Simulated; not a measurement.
# V_N (site 2) (+3) in a 120-atom cell of Be3N2 (P6_3/mmc)

One charge state (+3) of a vacancy in Be3N2 (P6_3/mmc), run in a cell of 120 host atoms with 1 N taken out.

Program: an electronic-structure code. Level of theory: plane-wave PAW DFT, PBEsol; relaxation and single points of a defect supercell at fixed charge in a uniform background. Results are calculated unless marked as measured.

### 1. The starting structure

The cell holds 119 atoms: 72 Be and 47 N. Cell: a = 9.829 Å, b = 9.829 Å, c = 9.710 Å, α = 90.0°, β = 90.0°, γ = 120.0°. It derives from Be3N2 (space group P6_3/mmc). Nearest the centre at fractional (0.500, 0.667, 0.750): Be106 at 1.64 Å, Be48 at 1.64 Å, Be107 at 1.64 Å, Be97 at 1.67 Å, Be94 at 1.67 Å, N118 at 2.84 Å, N30 at 2.84 Å, N119 at 2.84 Å. The cell carries charge +3.

Known beforehand: the electronic dielectric constant, (4.54, 4.54, 5.47), and the static one, (11.71, 11.71, 32.82), from a response run on this crystal (DFPT, PBEsol) at that run's own cell.

The cell's shortest repeat is 9.7 Å.

### 2. Geometry, PBEsol

Each atom starts 0.05 Å or so off its site in a random direction: a symmetric start keeps its symmetry, and would miss off-centre moves and Jahn–Teller distortions. Forces are taken at one point at (¼, ¼, ¼). The cell holds 3 electrons fewer than the neutral one, with a uniform background that keeps it neutral on the whole.

Contents of qp3.relax/input.yaml:

```yaml
crystal:
  lattice:
    - [4.25594168, 2.45716908, 0.0]
    - [-4.25594168, 2.45716908, 0.0]
    - [0.0, 0.0, 9.71005664]
  atoms:
    - { symbol: Be, position: [0.0, 0.66666667, 0.07824696] }
    - { symbol: Be, position: [0.33333333, 0.33333333, 0.07824696] }
    - { symbol: Be, position: [0.66666667, 0.0, 0.07824696] }
    - { symbol: Be, position: [0.0, 0.33333333, 0.57824696] }
    - { symbol: Be, position: [0.33333333, 0.0, 0.57824696] }
    - { symbol: Be, position: [0.66666667, 0.66666667, 0.57824696] }
    - { symbol: Be, position: [0.0, 0.33333333, 0.92175304] }
    - { symbol: Be, position: [0.33333333, 0.0, 0.92175304] }
    - { symbol: Be, position: [0.66666667, 0.66666667, 0.92175304] }
    - { symbol: Be, position: [0.0, 0.66666667, 0.42175304] }
    - { symbol: Be, position: [0.33333333, 0.33333333, 0.42175304] }
    - { symbol: Be, position: [0.66666667, 0.0, 0.42175304] }
    - { symbol: Be, position: [0.0, 0.0, 0.25] }
    - { symbol: Be, position: [0.33333333, 0.66666667, 0.25] }
    - { symbol: Be, position: [0.66666667, 0.33333333, 0.25] }
    - { symbol: Be, position: [0.0, 0.0, 0.75] }
    - { symbol: Be, position: [0.33333333, 0.66666667, 0.75] }
    - { symbol: Be, position: [0.66666667, 0.33333333, 0.75] }
    - { symbol: "N", position: [0.0, 0.0, 0.0] }
    - { symbol: "N", position: [0.33333333, 0.66666667, 0.0] }
    - { symbol: "N", position: [0.66666667, 0.33333333, 0.0] }
    - { symbol: "N", position: [0.0, 0.0, 0.5] }
    - { symbol: "N", position: [0.33333333, 0.66666667, 0.5] }
    - { symbol: "N", position: [0.66666667, 0.33333333, 0.5] }
    - { symbol: "N", position: [0.0, 0.66666667, 0.25] }
    - { symbol: "N", position: [0.33333333, 0.33333333, 0.25] }
    - { symbol: "N", position: [0.66666667, 0.0, 0.25] }
    - { symbol: "N", position: [0.0, 0.33333333, 0.75] }
    - { symbol: "N", position: [0.33333333, 0.0, 0.75] }
    - { symbol: "N", position: [0.66666667, 0.66666667, 0.75] }
  supercell: [2, 2, 1]
  defects: [{ vacancy: 117 }]
total_charge: 3
basis:
  ecutwfc: 420
  xc_grid: 2
hamiltonian:
  xc: pbesol
kpoints:
  mp_grid: { grid: [1, 1, 1], shift: [0.25, 0.25, 0.25] }
scf:
  occupations: { method: fixed }
  max_iter: 100
output:
  forces: true
  charged_corrections:
    epsilon: [4.54, 4.54, 5.47]
    static_epsilon: [11.71, 11.71, 32.82]
relax:
  f_tol: 0.02
  max_steps: 80
  random_displacement: { amplitude: 0.05, seed: 575 }
checkpoint:
  write: "../qp3.relax.run"
  compress: false
  write_wavefunctions: true
  write_every: 100000
```

The run is started by

```console
$ dft run input.yaml --threads 4 --pin off --max-ram 7536MiB --backend cpu --events-out ev --progress --plain --runs-dir out
```

Numbers of over 12 decimals in the logs are rounded to 6 here.

Log:

```text
[... repeated set-up lines and file paths are left out, and long positions are rounded to six places ...]
Engine: dft, aarch64-unknown-linux-gnu
Pseudopotentials: kind: paw
Pseudopotential: Be, paw, valence charge 2, recommended cutoff 420 eV (normal), Be.paw
Pseudopotential: N, paw, valence charge 5, recommended cutoff 420 eV (normal), N.paw
Functional definition: PBEsol
  exchange = pbesol_x
  correlation = pbesol_c
Crystal: 119 atoms, lattice volume = 812.349 Å³
Basis set: ecut = 420 eV, 15933 PW (Γ), exchange–correlation on 144×144×144 points (8 copies of the dense FFT grid, shifted against one another)
Bands: 307, of which v1, the nominal top of the filled ones, is band 188 counted from 1 (187 counted from 0)
Symmetry: 1 space group operations
k-points: 1
Non-local potential: Be, projectors of the file, l = 0: 2, l = 1: 2, l = 2: 1
Non-local potential: N, projectors of the file, l = 0: 2, l = 1: 2, l = 2: 1
PAW form: soft (Blöchl's): semilocal exchange-correlation on the pseudo side does not see the compensation charge
PAW frozen core: Be, regenerated for the run's functional, and the local potential with it (the file was generated under x = pbe(κ = 0.804, μ = 0.219515), c = pbe(β = 0.066725))
PAW frozen core: N, regenerated for the run's functional, and the local potential with it (the file was generated under x = pbe(κ = 0.804, μ = 0.219515), c = pbe(β = 0.066725))
PAW one-centre angular grid: Be, 110 points (default); XC on 64 Gauss nodes
PAW one-centre angular grid: N, 110 points (default); XC on 64 Gauss nodes
Initial density: superposition of atomic densities (neutral atoms scaled as one to the charged cell's electrons: chi_scale 0, normalization atom), corrected by the library's trained network
Initial wavefunctions: pseudopotential atomic-orbital guess
Functional: x = pbesol(κ = 0.804, μ = 0.123457), c = pbesol(β = 0.046)
SCF iter   1: F=—  HF=-24445.986259 eV  |F-HF|=—  |Δ(HF+E_count)|=         —  Δρ=1.23e-2  dr2=7.13e0  ethr=1.77e-3  ⟨swp⟩=6.0  Hψ=1266  notcnv=0  defer=117
preconditioner: auto → Resta (q_TF=auto, 2.400 Å⁻¹)  ε∞=3.7  [insulator: Δε(μ)=0.105 eV  Ē_g=15.360 eV  n_scr=198 (ndim 8)  ℏωp=25.3 eV  f_vac=0.000  ε∞_Penn≈3.7]
SCF iter   2: F=—  HF=-24445.990159 eV  |F-HF|=—  |Δ(HF+E_count)|=   3.90e-3  Δρ=1.03e-2  dr2=2.64e0  ethr=1.77e-3  ⟨swp⟩=3.0  Hψ=329  notcnv=0  defer=117
SCF iter   3: F=—  HF=-24445.652163 eV  |F-HF|=—  |Δ(HF+E_count)|=   3.38e-1  Δρ=6.08e-3  dr2=5.57e-1  ethr=7.02e-4  ⟨swp⟩=3.0  Hψ=304  notcnv=0  defer=117
SCF iter   4: F=—  HF=-24445.594684 eV  |F-HF|=—  |Δ(HF+E_count)|=   5.75e-2  Δρ=3.80e-3  dr2=2.97e-1  ethr=1.48e-4  ⟨swp⟩=3.0  Hψ=340  notcnv=0  defer=117
SCF iter   5: F=—  HF=-24445.545368 eV  |F-HF|=—  |Δ(HF+E_count)|=   4.93e-2  Δρ=1.47e-3  dr2=1.80e-2  ethr=7.91e-5  ⟨swp⟩=4.0  Hψ=325  notcnv=0  defer=117
SCF iter   6: F=—  HF=-24445.539989 eV  |F-HF|=—  |Δ(HF+E_count)|=   5.38e-3  Δρ=5.27e-4  dr2=3.28e-3  ethr=4.78e-6  ⟨swp⟩=4.0  Hψ=498  notcnv=0  defer=117
SCF iter   7: F=—  HF=-24445.539401 eV  |F-HF|=—  |Δ(HF+E_count)|=   5.89e-4  Δρ=1.84e-4  dr2=5.93e-4  ethr=8.72e-7  ⟨swp⟩=2.0  Hψ=264  notcnv=0  defer=117
SCF iter   8: F=—  HF=-24445.539300 eV  |F-HF|=—  |Δ(HF+E_count)|=   1.01e-4  Δρ=6.73e-5  dr2=3.27e-5  ethr=1.58e-7  ⟨swp⟩=2.0  Hψ=296  notcnv=0  defer=117
SCF iter   9: F=-24445.539293 eV  HF=-24445.539295 eV  |F-HF|=2.56e-6  |Δ(HF+E_count)|=   4.36e-6  Δρ=2.80e-5  dr2=5.30e-6  ethr=2.66e-9  ⟨swp⟩=4.0  Hψ=692  notcnv=0
SCF 1 converged in 9 iterations: F = -24445.539293 eV  dr2 = 5.30e-6
  greatest PAW one-centre occupation: 0.790 electrons in one spin orbital (limit 2), on the N atom at site 86 (counted from 0), in its partial waves of l = 0
relax step   1: F+E_penalty+E_count = -24445.53929293 eV  Δ(F+E_penalty+E_count) = +0.000e0 eV  max|allowed force component| = 1.764e0 eV/Å  Δτ_max = 0.0000 Å  (9 SCF iters, dr2 threshold 1.00e-5 eV, accepted)
[... the SCF cycles and remarks between the steps are left out from here to the last step ...]
relax step   2: F+E_penalty+E_count = -24447.37509466 eV  Δ(F+E_penalty+E_count) = -1.836e0 eV  max|allowed force component| = 1.081e0 eV/Å  Δτ_max = 0.0638 Å  (19 SCF iters, dr2 threshold 1.00e-4 eV, accepted)
relax step   3: F+E_penalty+E_count = -24448.48602092 eV  Δ(F+E_penalty+E_count) = -1.111e0 eV  max|allowed force component| = 9.234e-1 eV/Å  Δτ_max = 0.1100 Å  (29 SCF iters, dr2 threshold 7.31e-5 eV, accepted)
relax step   4: F+E_penalty+E_count = -24449.21616714 eV  Δ(F+E_penalty+E_count) = -7.301e-1 eV  max|allowed force component| = 1.082e0 eV/Å  Δτ_max = 0.2000 Å  (6 SCF iters, dr2 threshold 1.00e-4 eV, accepted)
relax step   5: F+E_penalty+E_count = -24449.35676571 eV  Δ(F+E_penalty+E_count) = -1.406e-1 eV  max|allowed force component| = 1.333e0 eV/Å  Δτ_max = 0.1950 Å  (6 SCF iters, dr2 threshold 1.00e-4 eV, accepted)
relax step   6: F+E_penalty+E_count = -24449.79101701 eV  Δ(F+E_penalty+E_count) = -4.343e-1 eV  max|allowed force component| = 3.491e-1 eV/Å  Δτ_max = 0.1387 Å  (5 SCF iters, dr2 threshold 1.00e-4 eV, accepted)
relax step   7: F+E_penalty+E_count = -24450.00691747 eV  Δ(F+E_penalty+E_count) = -2.159e-1 eV  max|allowed force component| = 5.321e-1 eV/Å  Δτ_max = 0.2000 Å  (6 SCF iters, dr2 threshold 8.37e-6 eV, accepted)
relax step   8: F+E_penalty+E_count = -24450.24016080 eV  Δ(F+E_penalty+E_count) = -2.332e-1 eV  max|allowed force component| = 3.529e-1 eV/Å  Δτ_max = 0.2000 Å  (6 SCF iters, dr2 threshold 1.94e-5 eV, accepted)
relax step   9: F+E_penalty+E_count = -24450.43692385 eV  Δ(F+E_penalty+E_count) = -1.968e-1 eV  max|allowed force component| = 3.631e-1 eV/Å  Δτ_max = 0.2000 Å  (5 SCF iters, dr2 threshold 5.48e-5 eV, accepted)
relax step  10: F+E_penalty+E_count = -24450.49937517 eV  Δ(F+E_penalty+E_count) = -6.245e-2 eV  max|allowed force component| = 2.313e-2 eV/Å  Δτ_max = 0.0885 Å  (5 SCF iters, dr2 threshold 5.80e-5 eV, accepted)
relax step  11: F+E_penalty+E_count = -24450.49937704 eV  Δ(F+E_penalty+E_count) = -1.864e-6 eV  max|allowed force component| = 2.325e-2 eV/Å  Δτ_max = 0.0000 Å  (4 SCF iters, accepted)
SCF iter   1: F=—  HF=-24450.502095 eV  |F-HF|=—  |Δ(HF+E_count)|=         —  Δρ=6.88e-4  dr2=5.00e-3  ethr=1.48e-5  ⟨swp⟩=5.0  Hψ=644  notcnv=0  defer=117
SCF iter   2: F=—  HF=-24450.500837 eV  |F-HF|=—  |Δ(HF+E_count)|=   1.26e-3  Δρ=3.66e-4  dr2=1.33e-3  ethr=1.33e-6  ⟨swp⟩=1.0  Hψ=315  notcnv=0  defer=117
SCF iter   3: F=—  HF=-24450.500426 eV  |F-HF|=—  |Δ(HF+E_count)|=   4.11e-4  Δρ=1.07e-4  dr2=9.05e-5  ethr=3.54e-7  ⟨swp⟩=2.0  Hψ=367  notcnv=0  defer=114
SCF iter   4: F=—  HF=-24450.500728 eV  |F-HF|=—  |Δ(HF+E_count)|=   3.02e-4  Δρ=2.32e-5  dr2=3.70e-6  ethr=2.41e-8  ⟨swp⟩=2.0  Hψ=379  notcnv=0  defer=114
SCF iter   5: F=—  HF=-24450.500727 eV  |F-HF|=—  |Δ(HF+E_count)|=   7.10e-7  Δρ=5.70e-6  dr2=2.00e-7  ethr=9.85e-10  ⟨swp⟩=2.0  Hψ=362  notcnv=0  defer=114
SCF iter   6: F=-24450.500727 eV  HF=-24450.500727 eV  |F-HF|=1.48e-8  |Δ(HF+E_count)|=   2.21e-8  Δρ=2.26e-6  dr2=2.95e-8  ethr=2.66e-11  ⟨swp⟩=3.0  Hψ=687  notcnv=0
SCF 12 converged in 6 iterations: F = -24450.500727 eV  dr2 = 2.95e-8
relax step  12: F+E_penalty+E_count = -24450.50072677 eV  Δ(F+E_penalty+E_count) = -1.350e-3 eV  max|allowed force component| = 6.020e-3 eV/Å  Δτ_max = 0.0260 Å  (6 SCF iters, accepted)
NSCF: frozen V_eff on 1 k-points
the band table was solved once a step of the walk had ended and its energy, with any forces and stress, was formed, with the checks that follow a solve (1618 applications of the Hamiltonian). They found nothing against the state; [...]
SCF converged after 6 iterations
Free energy (F): -24450.500727 eV
Harris-Foulkes:  -24450.500727 eV  (|F-HF|=1.48e-8)
Internal energy: -24450.500727 eV  (E = F + TS)
E sigma→0 (E₀):  -24450.500727 eV
Fermi energy:    7.590489 eV
--- Per-component energies (eV) ---
  E_band       = 610.065007
  E_kinetic    = 7790.489528
  E_local      = -9969.856640  (includes V_loc(G=0)·N_el)
  E_nonlocal   = 2470.376630
  E_hartree    = 3228.499540
  E_xc         = -4245.907402
  E_vxc        = -5118.230850  (∫ρ·V_xc dr)
  E_paw        = -9895.948823  (= ΣΔE_a)
  E_vpaw       = -1019.720764  (= ΣTr[D̂ρ^β])
  E_aug_tail   = 0.004504  (compensation charges beyond the density's cutoff)
  E_ewald      = -13830.164964
  E_core_change = 2.006900  (= ΣΔE_core)
  E_smearing   = -0.000000  (= −TS)
  E_closure    = -0.000000  (closes the sum)
  E_deformation_potential = 55.654103  (in the stress; not in F)
  Σ components = -24450.500727   (vs F -24450.500727, Δ=0.00e0)
--- Forces (eV/Å), atoms counted from 1 ---
  atom   1  Be    -0.00031963     0.00062191     0.00197671
  atom   2  Be     0.00033344     0.00060714     0.00145314
  [... 45 atoms left out ...]
  atom  48  Be    -0.00036530    -0.00148116     0.00232673
  [... 10 atoms left out ...]
  atom  59  N     -0.00052057    -0.00064822     0.00191281
  atom  60  N     -0.00120690    -0.00095052     0.00080737
  [... 28 atoms left out ...]
  atom  89  N     -0.00238190    -0.00096005    -0.00167580
  [... 4 atoms left out ...]
  atom  94  Be    -0.00011462    -0.00300371     0.00058671
  [... 2 atoms left out ...]
  atom  97  Be     0.00162977     0.00162128    -0.00169410
  [... 8 atoms left out ...]
  atom 106  Be    -0.00044003    -0.00004253     0.00066199
  atom 107  Be    -0.00056950    -0.00080133     0.00025523
  [... 10 atoms left out ...]
  atom 118  N      0.00092646    -0.00115386     0.00326494
  atom 119  N      0.00117234     0.00066066     0.00004538
  max |Σ_I F_I| component: 4.81e-5 eV/Å
--- Charged-cell corrections in eV (Makov–Payne, q = +3.000 e, ε = [11.710, 11.710, 32.820]) ---
  F (periodic)     = -24450.500727  (uncorrected; the corrections below are reported, never added to it)
  E_corr1          = +1.118591  (monopole, q²α_M/2ε̄L, of the cell on which ε is isotropic)
  F Makov-Payne    = -24449.382136  (F + E_corr1; no measured alignment; for a localised charge, not one spread in a band: unchecked)
  no potential alignment in this run, which stands beside a crystal: run the host's input off dft write-host-input, and read the two finished runs by dft place-levels (neither reads a slab, a wire or a sheet, whose cell leaves a vacuum)
--- Band table (eV) ---
  k-point 0: bands = ["-8.2979", "-8.0682", "-7.9937", "-7.9707", [... 299 left out ...] "19.3109", "19.4072", "19.4415", "19.4462"]
--- Relaxed structure (12 steps of the walk, 12 accepted, 0 SCFs on fresh bases) ---
  F+E_penalty+E_count = -24450.50072677 eV   max|allowed force component| = 6.020e-3 eV/Å
  atoms:
    - { symbol: Be, position: [-0.009666, 0.326989, 0.081756] }
    - { symbol: Be, position: [0.160271, 0.157015, 0.081762] }
    [... 45 atoms left out ...]
    - { symbol: Be, position: [0.301834, 0.666349, 0.797084] }
    [... 10 atoms left out ...]
    - { symbol: N, position: [0.167618, 0.498662, 0.751217] }
    - { symbol: N, position: [0.335104, 0.834009, 0.750989] }
    [... 28 atoms left out ...]
    - { symbol: N, position: [0.664349, -0.001614, 0.748298] }
    [... 4 atoms left out ...]
    - { symbol: Be, position: [0.493861, 0.660563, 0.539134] }
    [... 2 atoms left out ...]
    - { symbol: Be, position: [0.506836, 0.673537, 0.956450] }
    [... 8 atoms left out ...]
    - { symbol: Be, position: [0.499654, 0.468507, 0.797112] }
    - { symbol: Be, position: [0.696931, 0.863625, 0.701734] }
    [... 10 atoms left out ...]
    - { symbol: N, position: [0.667312, 0.501799, 0.750965] }
    - { symbol: N, position: [0.831683, 0.831030, 0.748281] }
```

The job ended after 2.8 min (4 threads of Arm Neoverse V2, shared host; peak memory 1.7 GiB; 11 min of CPU time).

Step by step:

```csv
step,energy less that of the first step (eV),largest force component (eV/Å)
1,0.0000,1.7640
2,-1.8358,1.0812
3,-2.9467,0.9234
4,-3.6769,1.0824
5,-3.8175,1.3328
6,-4.2517,0.3491
7,-4.4676,0.5321
8,-4.7009,0.3529
9,-4.8976,0.3631
10,-4.9601,0.0231
11,-4.9601,0.0232
12,-4.9614,0.0060
```

The atoms that moved most (Å, from the sites as typed, ahead of the random displacement, the mean shift of all atoms taken out):

```csv
atom,dx,dy,dz,length
Be106,0.265,-0.157,0.460,0.553
Be107,0.000,0.297,-0.467,0.553
Be48,-0.265,-0.157,0.459,0.553
Be94,0.000,-0.061,-0.378,0.383
Be97,0.000,0.067,0.339,0.346
N109,-0.023,0.014,-0.197,0.199
N51,0.023,0.014,-0.197,0.199
N113,0.000,-0.032,0.192,0.195
```

The largest force component ends at 0.0060 eV/Å, within the tolerance of 0.02 eV/Å. The energy fell by 4.96 eV, counted from the randomly displaced start.

Neighbours of the ideal centre at the end:

```csv
atom,distance (Å)
Be107,1.992
Be106,1.999
Be48,1.999
Be97,2.006
Be94,2.048
N109,2.750
N51,2.750
N113,2.754
```

(Part 1 of 2 ends here.)

[Logs are printed without paths, hosts, clocks, repeated set-up lines and the standing remarks that a program may print on its own settings, such as how far it seeks lower states.]

[Hosts, paths, dates, database ids (printed as entryN), source tags and the programs' standing remarks are cut or masked in the printed files.]

[A defect's name tells the site on which it was built; relaxed atoms can leave that site.]

[For some hosts the program warned that the k-mesh of the response run may be too coarse for force constants and the static dielectric constant; such warnings are not shown here.]
